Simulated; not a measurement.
# Direct or indirect: CaSe (Fm-3m)

```
Se Ca
1.0
     0.00000    2.95600    2.95600
     2.95600    0.00000    2.95600
     2.95600    2.95600    0.00000
Se Ca
1 1
Direct
  0.50000 0.50000 0.50000
  0.00000 0.00000 0.00000
```

Method: PBEsol, independent particles, without spin-orbit coupling, line width 0.1 eV (Gaussian). The band structure gives a fundamental gap of 1.94 eV. The spectrum of vertical transitions near the edge:

```
E (eV)  Im ε, E ∥ xyz
  1.44           0.00
  1.56           0.00
  1.68           0.00
  1.80           0.00
  1.92           0.00
  2.04           0.00
  2.16           0.00
  2.28           0.00
  2.40           0.00
  2.52           0.00
  2.64           0.00
  2.76           0.05
  2.88           0.74
  3.00           2.16
  3.12           3.17
  3.24           4.01
  3.36           4.82
  3.48           5.64
  3.60           6.72
  3.72           7.53
  3.84           7.64
  3.96           7.58
  4.08           7.50
```

Is the gap direct or indirect, and about where do vertical transitions set in?

Indirect, by the band path, whose least direct gap is 2.88 eV. The curves fit this: they stay near zero above 1.94 eV and rise only from about 2.9 eV, though a forbidden direct transition would look alike. Lines are broadened by 0.1 eV, which spreads the edge, and phonons, which would give weak absorption from the fundamental gap up, are left out.

Wall times of the underlying runs (PBEsol, CaSe, 2 atoms, k-mesh 7×7×7, cutoff 420 eV), all on 4 threads of AMD EPYC 7B13 (Zen 3), shared host:

| run | dense mesh | wall time |
| --- | --- | --- |
| SCF and bands | – | 0.72 s |
| SCF and optical response | 8×8×8 | 4.8 s |

[Logs are printed without paths, hosts, clocks, repeated set-up lines and the standing remarks that a program may print on its own settings, such as how far it seeks lower states.]
